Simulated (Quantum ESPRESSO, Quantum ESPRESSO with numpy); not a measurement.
# BN: strain of the first free axis against imposed strain, fitted and tested on a withheld row

System: BN, 1 B and 1 N in the cell. From the study “BN under uniaxial strain along [110]”.

Method: DFT PBEsol, scalar-relativistic, plane waves, GBRV ultrasoft pseudopotentials (Quantum ESPRESSO 7.5). Settings shared by all rows: cutoff 45 Ry, 8×8×8 k-mesh. Under compression the gap changes by -97 meV for each per cent of compression (line through 5 points, worst residual 2 meV). Under tension the gap changes by -147 meV for each per cent of tension (line through 5 points, worst residual 1 meV). The strain splits the valence top: the next level lies 65 meV below it at -1 % and 44 meV below it at +1 %. Without spin–orbit coupling, spacings that are not well above its splitting, and the hole masses, are not those of the real crystal. Semilocal functionals usually give gaps that are too small, and light masses that are too light along with them.

Strain along [110] imposed, the two axes across it free; first free axis [1-10], second [001].

The table, with one value held back:

```
imposed strain  strain of the first free axis
         -0.02                       -0.00027
        -0.015                       -0.00019
         -0.01                       -0.00012
        -0.005                       -0.00004
             0                              ?
         0.005                        0.00007
          0.01                        0.00013
         0.015                        0.00018
          0.02                        0.00022
```

**Question.** Fit the rows given and predict the strain of the first free axis at imposed strain = 0.

**Law.** Within linear elasticity a free axis answers in proportion to the imposed strain x; a constant takes up the residual stress of the start and a quadratic term the anharmonic part. In symbols, η = c0 + c1 x + c2 x².

**Fit.** Least squares on 8 rows gives c0 = 1.6977e-5, c1 = 0.0122667 and c2 = -0.103876.

```
imposed strain  computed        fit  computed − fit
         -0.02  -0.00027  -0.000270        0.000000
        -0.015  -0.00019  -0.000190        0.000000
         -0.01  -0.00012  -0.000116       -0.000004
        -0.005  -0.00004  -0.000047        0.000007
         0.005   0.00007   0.000076       -0.000006
          0.01   0.00013   0.000129        0.000001
         0.015   0.00018   0.000178        0.000002
          0.02   0.00022   0.000221       -0.000001
```

The ratio is c1 = 0.0123, so this axis, [1-10], follows the sign of the imposed strain: a negative Poisson ratio.

**Prediction.** At imposed strain = 0 the law predicts 0.000017. The computed value is 0.00002, within one unit of its last digit of the prediction. The row lies between fitted rows, so this is an interpolation. The miss is of the size of the rounding of the printed values.

Wall times in the study that this comes from, which may hold more runs than are used here (Quantum ESPRESSO's pw.x, PBEsol, BN, 2 atoms, cutoff 45 Ry), all on 3 MPI ranks of Intel Xeon at 2.80GHz (Skylake/Cascade Lake), shared host:

| run | k-mesh | dense mesh | runs | wall time |
| --- | --- | --- | --- | --- |
| SCF | 8×8×8 | – | 4 | 3.1 to 6.6 s each |
| cell relaxation | 8×8×8 | – | 1 | 9.4 s |
| relaxation of atoms | 8×8×8 | – | 19 | 5 to 9.3 s each |
| states at fixed density | 16×16×16 | 16×16×16 | 1 | 21 s |
| bands at fixed density | – | – | 36 | 2.7 to 11 s each |
| states at fixed density | 8×8×8 | 8×8×8 | 8 | 3.5 to 5.1 s each |

Each time is that of one step. Some steps read the files of earlier runs, which need not all be listed here.

[Launcher and loader lines and one remark on files are left out of these logs.]

[Logs are printed without paths, hosts, clocks, repeated set-up lines and the standing remarks that a program may print on its own settings, such as how far it seeks lower states.]

[Hosts, paths, dates, database ids (printed as entryN), source tags and the programs' standing remarks are cut or masked in the printed files.]
